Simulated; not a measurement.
# BaTiO3 (Pm-3m): least direct gap against volume

The cell of BaTiO3 (Pm-3m) is scaled evenly and the response computed anew at each volume, on one mesh. The atoms keep their fractional positions.

It takes space group Pm-3m (No. 221, cubic). Conventional cell: a = 4.006 Å, b = 4.006 Å, c = 4.006 Å, α = 90.00°, β = 90.00°, γ = 90.00°. Ba on site b is surrounded by 12 O at 2.83 Å. Ti on site a is surrounded by 6 O at 2.00 Å. O on site d is surrounded by 2 Ti at 2.00 Å.

Method: PBE, independent particles, k-mesh 6×6×6 with interpolation inside its cells, Gaussian parameter 0.1 eV.

Launch of the response step: `dft run input.yaml --threads 4 --pin off --max-ram 8192MiB --backend cpu --events-out ev --progress --plain --runs-dir out`. The series took 65 s in all, on 4 threads of Intel(R) Xeon(R) Platinum 8488C (Sapphire Rapids), with other jobs on the host.

| V/V₀ | V (Å³, primitive cell) | least direct gap (eV) |
| --- | --- | --- |
| 0.94 | 60.43 | 1.9729 |
| 0.96 | 61.72 | 1.9545 |
| 0.98 | 63.00 | 1.9351 |
| 1.00 | 64.29 | 1.9133 |
| 1.02 | 65.57 | ? |
| 1.04 | 66.86 | 1.8658 |
| 1.06 | 68.15 | 1.8407 |

For small changes the quantity should be close to linear in ln V.

Working, on the rows shown:

| x = ln(V/V₀) | y = least direct gap |
| --- | --- |
| -0.0618754 | 1.9729 |
| -0.040822 | 1.9545 |
| -0.0202027 | 1.9351 |
| 0 | 1.9133 |
| 0.0392207 | 1.8658 |
| 0.0582689 | 1.8407 |

Means: x̄ = -0.0042351, ȳ = 1.9137. Σ(x − x̄)(y − ȳ) = -0.01189, Σ(x − x̄)² = 0.01073. Slope = -0.01189 / 0.01073 = -1.108; intercept = ȳ − slope · x̄ = 1.909. The line misses the rows shown by up to 0.0047 eV, in a bent pattern, so a parabola y = c₀ + c₁x + c₂x² is fitted. The sums Σx = -0.025410484, Σx² = 0.01083668, Σx³ = -5.4996727e-05, Σx⁴ = 3.1495593e-05, Σy = 11.4823, Σxy = -0.060521246 and Σx²y = 0.020719994 in the three normal equations give c₀ = 1.9133, c₁ = -1.11, c₂ = -2.386; the parabola misses the rows by at most 0.00032 eV.

What does the fit predict for the withheld row, and how well does it do?

At x = 0.019803 the parabola gives y = 1.8904 eV. The run gave 1.8905 eV, so the interpolation is off by 0.0001 eV, 0.1 % of the range in the table.

Between the rows on either side of x = 0 the slope is (1.8905 − 1.9351) / (0.019803 − (-0.020203)) = -1.115. That is a volume deformation potential of -1.1 eV: the least direct gap on this mesh widens by 11 meV for each per cent of compression. PBE gaps are as a rule too small. Spin-orbit coupling is left out.
